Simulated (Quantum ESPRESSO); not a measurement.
# PtSe2 (Sudovikovite): what a setting does to the phonons, part 4 of 7

Aim: how the phonons of PtSe2 (Sudovikovite) move with one setting, and at what cost.

Quantum ESPRESSO 7.5; DFT LDA, scalar-relativistic, plane waves, JTH PAW pseudopotentials.

So far. Step 17 (Linear response at Γ, cutoff 50 Ry): The highest optical mode lies at 220.9 cm⁻¹, -0.0 from the run before, and the lowest at 162.9 cm⁻¹. Step 18 (The series together: ecutwfc): The optical modes lie up to 12.6 cm⁻¹ from the reference run of the series, and 0.09 cm⁻¹ in the run next to it. These are the frequencies of ph.x before the sum rule. The relaxed cell has a = 3.744, c = 4.752 Å (conventional setting).

The database entry behind the starting cell has ideal inner coordinates that were not refined, so it need not match the best structure at ambient conditions.

## (21) Ground state, k mesh 3×3×2

File scf.in:

```
&CONTROL
  calculation = 'scf'
  prefix      = 'x'
  outdir      = './tmp'
  pseudo_dir  = './pseudo'
  tprnfor     = .true.
  tstress     = .true.
/
&SYSTEM
  ibrav       = 0
  nat         = 3
  ntyp        = 2
  ecutwfc     = 40.0
  ecutrho     = 200.0
  occupations = 'smearing'
  smearing    = 'mv'
  degauss     = 0.02
/
&ELECTRONS
  conv_thr         = 1.0d-12
  mixing_beta      = 0.7
  electron_maxstep = 100
/
ATOMIC_SPECIES
 Pt    195.0840  Pt.upf
 Se     78.9710  Se.upf
CELL_PARAMETERS angstrom
     3.744064687    0.000000000    0.000000000
    -1.872032344    3.242455132    0.000000000
     0.000000000    0.000000000    4.752239874
ATOMIC_POSITIONS crystal
 Pt     0.000000000   0.000000000   0.000000000
 Se     0.333333333   0.666666667   0.265737806
 Se     0.666666667   0.333333333   0.734262194
K_POINTS automatic
 3 3 2 0 0 0
```

The run is started by

```bash
OMP_NUM_THREADS=1 mpirun -n 4 pw.x -nk 4 -in scf.in > scf.out
```

What it wrote:

```text
[banners, grids, parts of the stress and lines that vanish by symmetry left out]
[banner, memory and clock lines left out]
Program PWSCF v.7.5

[...]
kinetic-energy cutoff     =      40.0000  Ry
     charge density cutoff     =     200.0000  Ry
     scf convergence threshold =      1.0E-12
[...]
Exchange-correlation= SLA PW NOGX NOGC
                           (   1   4   0   0   0   0   0)
[...]
12 Sym. Ops., with inversion, found
[...]
number of k points=     6  Marzari-Vanderbilt smearing, width (Ry)=  0.0200
[...]
End of self-consistent calculation
[...]
the Fermi energy is    10.3776 ev
!    total energy              =   -1092.76383201 Ry
[...]
convergence has been achieved in  14 iterations
[...]
atom    1 type  1   force =     0.00000000    0.00000000    0.00000000
     atom    2 type  2   force =     0.00000000   -0.00000000   -0.01205347
     atom    3 type  2   force =    -0.00000000    0.00000000    0.01205347
     Total force =     0.017046     Total SCF correction =     0.000000
[...]
total   stress  (Ry/bohr**3)                   (kbar)     P=        2.44
[...]
XML data file, charge density, pseudopotentials, collected wavefunctions
```

Run time: 3.5 s. Hardware: 4 MPI ranks of Arm Neoverse V1, shared host.

## (22) Linear response at Γ, k mesh 3×3×2

It starts from a fresh copy of the ground state of step 21.

File ph.in:

```
phonons
&INPUTPH
  prefix       = 'x'
  outdir       = './tmp'
  fildyn       = 's.dyn'
  tr2_ph       = 1.0d-18
  alpha_mix(1) = 0.4
  nmix_ph      = 8
/
0.000000000000 0.000000000000 0.000000000000
```

The run is started by

```bash
OMP_NUM_THREADS=1 mpirun -n 4 ph.x -nk 4 -in ph.in > ph.out
```

What it wrote:

```text
[banners, grids, parts of the stress and lines that vanish by symmetry left out]
[banner, memory and clock lines left out]
Program PHONON v.7.5

[...]
Exchange-correlation= PW
                           (   1   4   0   0   0   0   0)
[...]
kinetic-energy cut-off    =      40.0000  Ry
     charge density cut-off    =     200.0000  Ry
     convergence threshold     =      1.0E-18
[...]
Exchange-correlation= PW
                           (   1   4   0   0   0   0   0)
[...]
q = (   0.0000000   0.0000000   0.0000000 )
     13 Sym.Ops. (with q -> -q+G )
     G cutoff =  253.6032  (  18581 G-vectors)     FFT grid: ( 32, 32, 45)
     G cutoff =  202.8825  (  13303 G-vectors)  smooth grid: ( 30, 30, 40)
     number of k points=     6  Marzari-Vanderbilt smearing, width (Ry)=  0.0200
[...]
Mode symmetry, D_3d (-3m)  point group:
[...]
Representation #   1 mode #   1
[...]
End of self-consistent calculation
[...]
Convergence has been achieved
     Representation #   6 modes #   8   9
[...]
End of self-consistent calculation
     Convergence has been achieved
[...]
q = (    0.000000000   0.000000000   0.000000000 )
[...]
freq (    1) =      -0.035817 [THz] =      -1.194741 [cm-1]
     freq (    2) =       0.035940 [THz] =       1.198821 [cm-1]
     freq (    3) =       0.035940 [THz] =       1.198821 [cm-1]
     freq (    4) =       5.108615 [THz] =     170.405049 [cm-1]
     freq (    5) =       5.108615 [THz] =     170.405049 [cm-1]
     freq (    6) =       6.622590 [THz] =     220.905835 [cm-1]
     freq (    7) =       6.717487 [THz] =     224.071254 [cm-1]
     freq (    8) =       7.173060 [THz] =     239.267513 [cm-1]
     freq (    9) =       7.173060 [THz] =     239.267513 [cm-1]
[...]
Mode symmetry, D_3d (-3m)  point group:
     freq (   1-   1) =         -1.2  [cm-1]   --> A_2u L_2'       I
     freq (   2-   3) =          1.2  [cm-1]   --> E_u  L_3'       I
     freq (   4-   5) =        170.4  [cm-1]   --> E_g  L_3        R
     freq (   6-   6) =        220.9  [cm-1]   --> A_2u L_2'       I
     freq (   7-   7) =        224.1  [cm-1]   --> A_1g L_1        R
     freq (   8-   9) =        239.3  [cm-1]   --> E_u  L_3'       I
```

Elapsed: 43 s, on 4 MPI ranks; 2.9 min of CPU time.

## (23) Self-consistent run for the response, k mesh 4×4×3

Edit scf.in of step 21 so:

```diff
@@ -35,2 +35,2 @@
 K_POINTS automatic
- 3 3 2 0 0 0
+ 4 4 3 0 0 0
```

The run is started by

```bash
OMP_NUM_THREADS=1 mpirun -n 4 pw.x -nk 4 -in scf.in > scf.out
```

What it wrote:

```text
[banners, grids, parts of the stress and lines that vanish by symmetry left out]
[banner, memory and clock lines left out]
Program PWSCF v.7.5

[...]
kinetic-energy cutoff     =      40.0000  Ry
     charge density cutoff     =     200.0000  Ry
     scf convergence threshold =      1.0E-12
[...]
Exchange-correlation= SLA PW NOGX NOGC
                           (   1   4   0   0   0   0   0)
[...]
12 Sym. Ops., with inversion, found
[...]
number of k points=     9  Marzari-Vanderbilt smearing, width (Ry)=  0.0200
[...]
End of self-consistent calculation
[...]
the Fermi energy is    10.5246 ev
!    total energy              =   -1092.76531782 Ry
[...]
convergence has been achieved in  14 iterations
[...]
atom    1 type  1   force =    -0.00000000    0.00000000    0.00000000
     atom    2 type  2   force =     0.00000000    0.00000000   -0.01163371
     atom    3 type  2   force =     0.00000000    0.00000000    0.01163371
     Total force =     0.016453     Total SCF correction =     0.000000
[...]
total   stress  (Ry/bohr**3)                   (kbar)     P=       -1.65
[...]
XML data file, charge density, pseudopotentials, collected wavefunctions
```

Run time: 4.2 s. Hardware: 4 MPI ranks.

## (24) Zone-centre response, k mesh 4×4×3

It starts from a fresh copy of the ground state of step 23.

ph.in is that of step 22.

The run is started by

```bash
OMP_NUM_THREADS=1 mpirun -n 4 ph.x -nk 4 -in ph.in > ph.out
```

What it wrote:

```text
[banners, grids, parts of the stress and lines that vanish by symmetry left out]
[banner, memory and clock lines left out]
Program PHONON v.7.5

[...]
Exchange-correlation= PW
                           (   1   4   0   0   0   0   0)
[...]
kinetic-energy cut-off    =      40.0000  Ry
     charge density cut-off    =     200.0000  Ry
     convergence threshold     =      1.0E-18
[...]
Exchange-correlation= PW
                           (   1   4   0   0   0   0   0)
[...]
q = (   0.0000000   0.0000000   0.0000000 )
     13 Sym.Ops. (with q -> -q+G )
     G cutoff =  253.6032  (  18581 G-vectors)     FFT grid: ( 32, 32, 45)
     G cutoff =  202.8825  (  13303 G-vectors)  smooth grid: ( 30, 30, 40)
     number of k points=     9  Marzari-Vanderbilt smearing, width (Ry)=  0.0200
[...]
Mode symmetry, D_3d (-3m)  point group:
[...]
Representation #   1 mode #   1
[...]
End of self-consistent calculation
[...]
Convergence has been achieved
     Representation #   6 modes #   8   9
[...]
End of self-consistent calculation
     Convergence has been achieved
[...]
q = (    0.000000000   0.000000000   0.000000000 )
[...]
freq (    1) =      -0.033863 [THz] =      -1.129549 [cm-1]
     freq (    2) =       0.038354 [THz] =       1.279366 [cm-1]
     freq (    3) =       0.038354 [THz] =       1.279366 [cm-1]
     freq (    4) =       5.229747 [THz] =     174.445594 [cm-1]
     freq (    5) =       5.229747 [THz] =     174.445594 [cm-1]
     freq (    6) =       6.474356 [THz] =     215.961278 [cm-1]
     freq (    7) =       6.771567 [THz] =     225.875166 [cm-1]
     freq (    8) =       6.830501 [THz] =     227.840978 [cm-1]
     freq (    9) =       6.830501 [THz] =     227.840978 [cm-1]
[...]
Mode symmetry, D_3d (-3m)  point group:
     freq (   1-   1) =         -1.1  [cm-1]   --> A_2u L_2'       I
     freq (   2-   3) =          1.3  [cm-1]   --> E_u  L_3'       I
     freq (   4-   5) =        174.4  [cm-1]   --> E_g  L_3        R
     freq (   6-   6) =        216.0  [cm-1]   --> A_2u L_2'       I
     freq (   7-   7) =        225.9  [cm-1]   --> A_1g L_1        R
     freq (   8-   9) =        227.8  [cm-1]   --> E_u  L_3'       I
```

Run time: 52 s. Hardware: 4 MPI ranks.

## (25) Ground state, k mesh 6×6×4

Edit scf.in of step 23 so:

```diff
@@ -35,2 +35,2 @@
 K_POINTS automatic
- 4 4 3 0 0 0
+ 6 6 4 0 0 0
```

The run is started by

```bash
OMP_NUM_THREADS=1 mpirun -n 4 pw.x -nk 4 -in scf.in > scf.out
```

What it wrote:

```text
[banners, grids, parts of the stress and lines that vanish by symmetry left out]
[banner, memory and clock lines left out]
Program PWSCF v.7.5

[...]
kinetic-energy cutoff     =      40.0000  Ry
     charge density cutoff     =     200.0000  Ry
     scf convergence threshold =      1.0E-12
[...]
Exchange-correlation= SLA PW NOGX NOGC
                           (   1   4   0   0   0   0   0)
[...]
12 Sym. Ops., with inversion, found
[...]
number of k points=    24  Marzari-Vanderbilt smearing, width (Ry)=  0.0200
[...]
End of self-consistent calculation
[...]
the Fermi energy is    10.4566 ev
!    total energy              =   -1092.76056727 Ry
[...]
convergence has been achieved in  16 iterations
[...]
atom    1 type  1   force =     0.00000000    0.00000000    0.00000000
     atom    2 type  2   force =     0.00000000    0.00000000   -0.00092854
     atom    3 type  2   force =     0.00000000    0.00000000    0.00092854
     Total force =     0.001313     Total SCF correction =     0.000000
[...]
total   stress  (Ry/bohr**3)                   (kbar)     P=        0.54
[...]
XML data file, charge density, pseudopotentials, collected wavefunctions
```

The job ended after 6.9 s (4 MPI ranks).

## (26) Linear response at Γ, k mesh 6×6×4

It starts from a fresh copy of the ground state of step 25.

ph.in is that of step 24.

The run is started by

```bash
OMP_NUM_THREADS=1 mpirun -n 4 ph.x -nk 4 -in ph.in > ph.out
```

What it wrote:

```text
[banners, grids, parts of the stress and lines that vanish by symmetry left out]
[banner, memory and clock lines left out]
Program PHONON v.7.5

[...]
Exchange-correlation= PW
                           (   1   4   0   0   0   0   0)
[...]
kinetic-energy cut-off    =      40.0000  Ry
     charge density cut-off    =     200.0000  Ry
     convergence threshold     =      1.0E-18
[...]
Exchange-correlation= PW
                           (   1   4   0   0   0   0   0)
[...]
q = (   0.0000000   0.0000000   0.0000000 )
     13 Sym.Ops. (with q -> -q+G )
     G cutoff =  253.6032  (  18581 G-vectors)     FFT grid: ( 32, 32, 45)
     G cutoff =  202.8825  (  13303 G-vectors)  smooth grid: ( 30, 30, 40)
     number of k points=    24  Marzari-Vanderbilt smearing, width (Ry)=  0.0200
[...]
Mode symmetry, D_3d (-3m)  point group:
[...]
Representation #   1 mode #   1
[...]
End of self-consistent calculation
[...]
Convergence has been achieved
     Representation #   6 modes #   8   9
[...]
End of self-consistent calculation
     Convergence has been achieved
[...]
q = (    0.000000000   0.000000000   0.000000000 )
[...]
freq (    1) =      -0.030658 [THz] =      -1.022648 [cm-1]
     freq (    2) =       0.041971 [THz] =       1.400013 [cm-1]
     freq (    3) =       0.041971 [THz] =       1.400013 [cm-1]
     freq (    4) =       4.813563 [THz] =     160.563191 [cm-1]
     freq (    5) =       4.813563 [THz] =     160.563191 [cm-1]
     freq (    6) =       6.461065 [THz] =     215.517923 [cm-1]
     freq (    7) =       6.576235 [THz] =     219.359598 [cm-1]
     freq (    8) =       6.644055 [THz] =     221.621807 [cm-1]
     freq (    9) =       6.644055 [THz] =     221.621808 [cm-1]
[...]
Mode symmetry, D_3d (-3m)  point group:
     freq (   1-   1) =         -1.0  [cm-1]   --> A_2u L_2'       I
     freq (   2-   3) =          1.4  [cm-1]   --> E_u  L_3'       I
     freq (   4-   5) =        160.6  [cm-1]   --> E_g  L_3        R
     freq (   6-   6) =        215.5  [cm-1]   --> A_1g L_1        R
     freq (   7-   7) =        219.4  [cm-1]   --> A_2u L_2'       I
     freq (   8-   9) =        221.6  [cm-1]   --> E_u  L_3'       I
```

Elapsed: 95 s, on 4 MPI ranks; 6.3 min of CPU time.

## (27) Ground state, k mesh 8×8×5

Edit scf.in of step 25 so:

```diff
@@ -35,2 +35,2 @@
 K_POINTS automatic
- 6 6 4 0 0 0
+ 8 8 5 0 0 0
```

The run is started by

```bash
OMP_NUM_THREADS=1 mpirun -n 4 pw.x -nk 4 -in scf.in > scf.out
```

What it wrote:

```text
[banners, grids, parts of the stress and lines that vanish by symmetry left out]
[banner, memory and clock lines left out]
Program PWSCF v.7.5

[...]
kinetic-energy cutoff     =      40.0000  Ry
     charge density cutoff     =     200.0000  Ry
     scf convergence threshold =      1.0E-12
[...]
Exchange-correlation= SLA PW NOGX NOGC
                           (   1   4   0   0   0   0   0)
[...]
12 Sym. Ops., with inversion, found
[...]
number of k points=    40  Marzari-Vanderbilt smearing, width (Ry)=  0.0200
[...]
End of self-consistent calculation
[...]
the Fermi energy is    10.4892 ev
!    total energy              =   -1092.76071145 Ry
[...]
convergence has been achieved in  12 iterations
[...]
atom    1 type  1   force =    -0.00000000    0.00000000    0.00000000
     atom    2 type  2   force =    -0.00000000    0.00000000    0.00101451
     atom    3 type  2   force =     0.00000000    0.00000000   -0.00101451
     Total force =     0.001435     Total SCF correction =     0.000001
[...]
total   stress  (Ry/bohr**3)                   (kbar)     P=       -0.23
[...]
XML data file, charge density, pseudopotentials, collected wavefunctions
```

It took 8.1 s on 4 MPI ranks; 32 s of CPU time.

## (28) Linear response at Γ, k mesh 8×8×5

It starts from a fresh copy of the ground state of step 27.

ph.in is that of step 26.

The run is started by

```bash
OMP_NUM_THREADS=1 mpirun -n 4 ph.x -nk 4 -in ph.in > ph.out
```

What it wrote:

```text
[banners, grids, parts of the stress and lines that vanish by symmetry left out]
[banner, memory and clock lines left out]
Program PHONON v.7.5

[...]
Exchange-correlation= PW
                           (   1   4   0   0   0   0   0)
[...]
kinetic-energy cut-off    =      40.0000  Ry
     charge density cut-off    =     200.0000  Ry
     convergence threshold     =      1.0E-18
[...]
Exchange-correlation= PW
                           (   1   4   0   0   0   0   0)
[...]
q = (   0.0000000   0.0000000   0.0000000 )
     13 Sym.Ops. (with q -> -q+G )
     G cutoff =  253.6032  (  18581 G-vectors)     FFT grid: ( 32, 32, 45)
     G cutoff =  202.8825  (  13303 G-vectors)  smooth grid: ( 30, 30, 40)
     number of k points=    40  Marzari-Vanderbilt smearing, width (Ry)=  0.0200
[...]
Mode symmetry, D_3d (-3m)  point group:
[...]
Representation #   1 mode #   1
[...]
End of self-consistent calculation
[...]
Convergence has been achieved
     Representation #   6 modes #   8   9
[...]
End of self-consistent calculation
     Convergence has been achieved
[...]
q = (    0.000000000   0.000000000   0.000000000 )
[...]
freq (    1) =      -0.043761 [THz] =      -1.459722 [cm-1]
     freq (    2) =       0.028373 [THz] =       0.946420 [cm-1]
     freq (    3) =       0.028373 [THz] =       0.946420 [cm-1]
     freq (    4) =       4.893425 [THz] =     163.227102 [cm-1]
     freq (    5) =       4.893425 [THz] =     163.227102 [cm-1]
     freq (    6) =       6.276051 [THz] =     209.346518 [cm-1]
     freq (    7) =       6.578453 [THz] =     219.433559 [cm-1]
     freq (    8) =       6.578453 [THz] =     219.433559 [cm-1]
     freq (    9) =       6.630824 [THz] =     221.180497 [cm-1]
[...]
Mode symmetry, D_3d (-3m)  point group:
     freq (   1-   1) =         -1.5  [cm-1]   --> A_2u L_2'       I
     freq (   2-   3) =          0.9  [cm-1]   --> E_u  L_3'       I
     freq (   4-   5) =        163.2  [cm-1]   --> E_g  L_3        R
     freq (   6-   6) =        209.3  [cm-1]   --> A_1g L_1        R
     freq (   7-   8) =        219.4  [cm-1]   --> E_u  L_3'       I
     freq (   9-   9) =        221.2  [cm-1]   --> A_2u L_2'       I
```

The job ended after 2.4 min (4 MPI ranks).

## (29) Linear response at Γ, k mesh 12×12×8

It starts from a fresh copy of the ground state of step 4.

ph.in is that of step 28.

What it wrote:

```text
[banners, grids, parts of the stress and lines that vanish by symmetry left out]
[banner, memory and clock lines left out]
Program PHONON v.7.5

[...]
Exchange-correlation= PW
                           (   1   4   0   0   0   0   0)
[...]
kinetic-energy cut-off    =      40.0000  Ry
     charge density cut-off    =     200.0000  Ry
     convergence threshold     =      1.0E-18
[...]
Exchange-correlation= PW
                           (   1   4   0   0   0   0   0)
[...]
q = (   0.0000000   0.0000000   0.0000000 )
     13 Sym.Ops. (with q -> -q+G )
     G cutoff =  253.6032  (  18581 G-vectors)     FFT grid: ( 32, 32, 45)
     G cutoff =  202.8825  (  13303 G-vectors)  smooth grid: ( 30, 30, 40)
     number of k points=   131  Marzari-Vanderbilt smearing, width (Ry)=  0.0200
[...]
Mode symmetry, D_3d (-3m)  point group:
[...]
Representation #   1 mode #   1
[...]
End of self-consistent calculation
[...]
Convergence has been achieved
     Representation #   6 modes #   8   9
[...]
End of self-consistent calculation
     Convergence has been achieved
[...]
q = (    0.000000000   0.000000000   0.000000000 )
[...]
freq (    1) =      -0.037495 [THz] =      -1.250704 [cm-1]
     freq (    2) =       0.036297 [THz] =       1.210721 [cm-1]
     freq (    3) =       0.036297 [THz] =       1.210721 [cm-1]
     freq (    4) =       4.887624 [THz] =     163.033596 [cm-1]
     freq (    5) =       4.887624 [THz] =     163.033596 [cm-1]
     freq (    6) =       6.204186 [THz] =     206.949382 [cm-1]
     freq (    7) =       6.596428 [THz] =     220.033141 [cm-1]
     freq (    8) =       6.596428 [THz] =     220.033141 [cm-1]
     freq (    9) =       6.624590 [THz] =     220.972549 [cm-1]
[...]
Mode symmetry, D_3d (-3m)  point group:
     freq (   1-   1) =         -1.3  [cm-1]   --> A_2u L_2'       I
     freq (   2-   3) =          1.2  [cm-1]   --> E_u  L_3'       I
     freq (   4-   5) =        163.0  [cm-1]   --> E_g  L_3        R
     freq (   6-   6) =        206.9  [cm-1]   --> A_1g L_1        R
     freq (   7-   8) =        220.0  [cm-1]   --> E_u  L_3'       I
     freq (   9-   9) =        221.0  [cm-1]   --> A_2u L_2'       I
```

The job ended after 7.2 min (4 MPI ranks; 29 min of CPU time).

The highest optical mode lies at 221.0 cm⁻¹, -0.2 from the run before, and the lowest at 163.0 cm⁻¹.

## (30) Ground state, k mesh 16×16×11

Edit scf.in of step 27 so:

```diff
@@ -35,2 +35,2 @@
 K_POINTS automatic
- 8 8 5 0 0 0
+ 16 16 11 0 0 0
```

The run is started by

```bash
OMP_NUM_THREADS=1 mpirun -n 4 pw.x -nk 4 -in scf.in > scf.out
```

What it wrote:

```text
[banners, grids, parts of the stress and lines that vanish by symmetry left out]
[banner, memory and clock lines left out]
Program PWSCF v.7.5

[...]
kinetic-energy cutoff     =      40.0000  Ry
     charge density cutoff     =     200.0000  Ry
     scf convergence threshold =      1.0E-12
[...]
Exchange-correlation= SLA PW NOGX NOGC
                           (   1   4   0   0   0   0   0)
[...]
12 Sym. Ops., with inversion, found
[...]
number of k points=   285  Marzari-Vanderbilt smearing, width (Ry)=  0.0200
[...]
End of self-consistent calculation
[...]
the Fermi energy is    10.4446 ev
!    total energy              =   -1092.76044803 Ry
[...]
convergence has been achieved in  13 iterations
[...]
atom    1 type  1   force =     0.00000000    0.00000000    0.00000000
     atom    2 type  2   force =     0.00000000   -0.00000000   -0.00031444
     atom    3 type  2   force =    -0.00000000   -0.00000000    0.00031444
     Total force =     0.000445     Total SCF correction =     0.000000
[...]
total   stress  (Ry/bohr**3)                   (kbar)     P=       -0.34
[...]
XML data file, charge density, pseudopotentials, collected wavefunctions
```

Run time: 49 s. Hardware: 4 MPI ranks.

[end of part 4 of 7]

[Host names and launcher messages were left out of these logs when they were recorded.]

[Logs are printed without paths, hosts, clocks, repeated set-up lines and the standing remarks that a program may print on its own settings, such as how far it seeks lower states.]

[Hosts, paths, dates, database ids (printed as entryN), source tags and the programs' standing remarks are cut or masked in the printed files.]
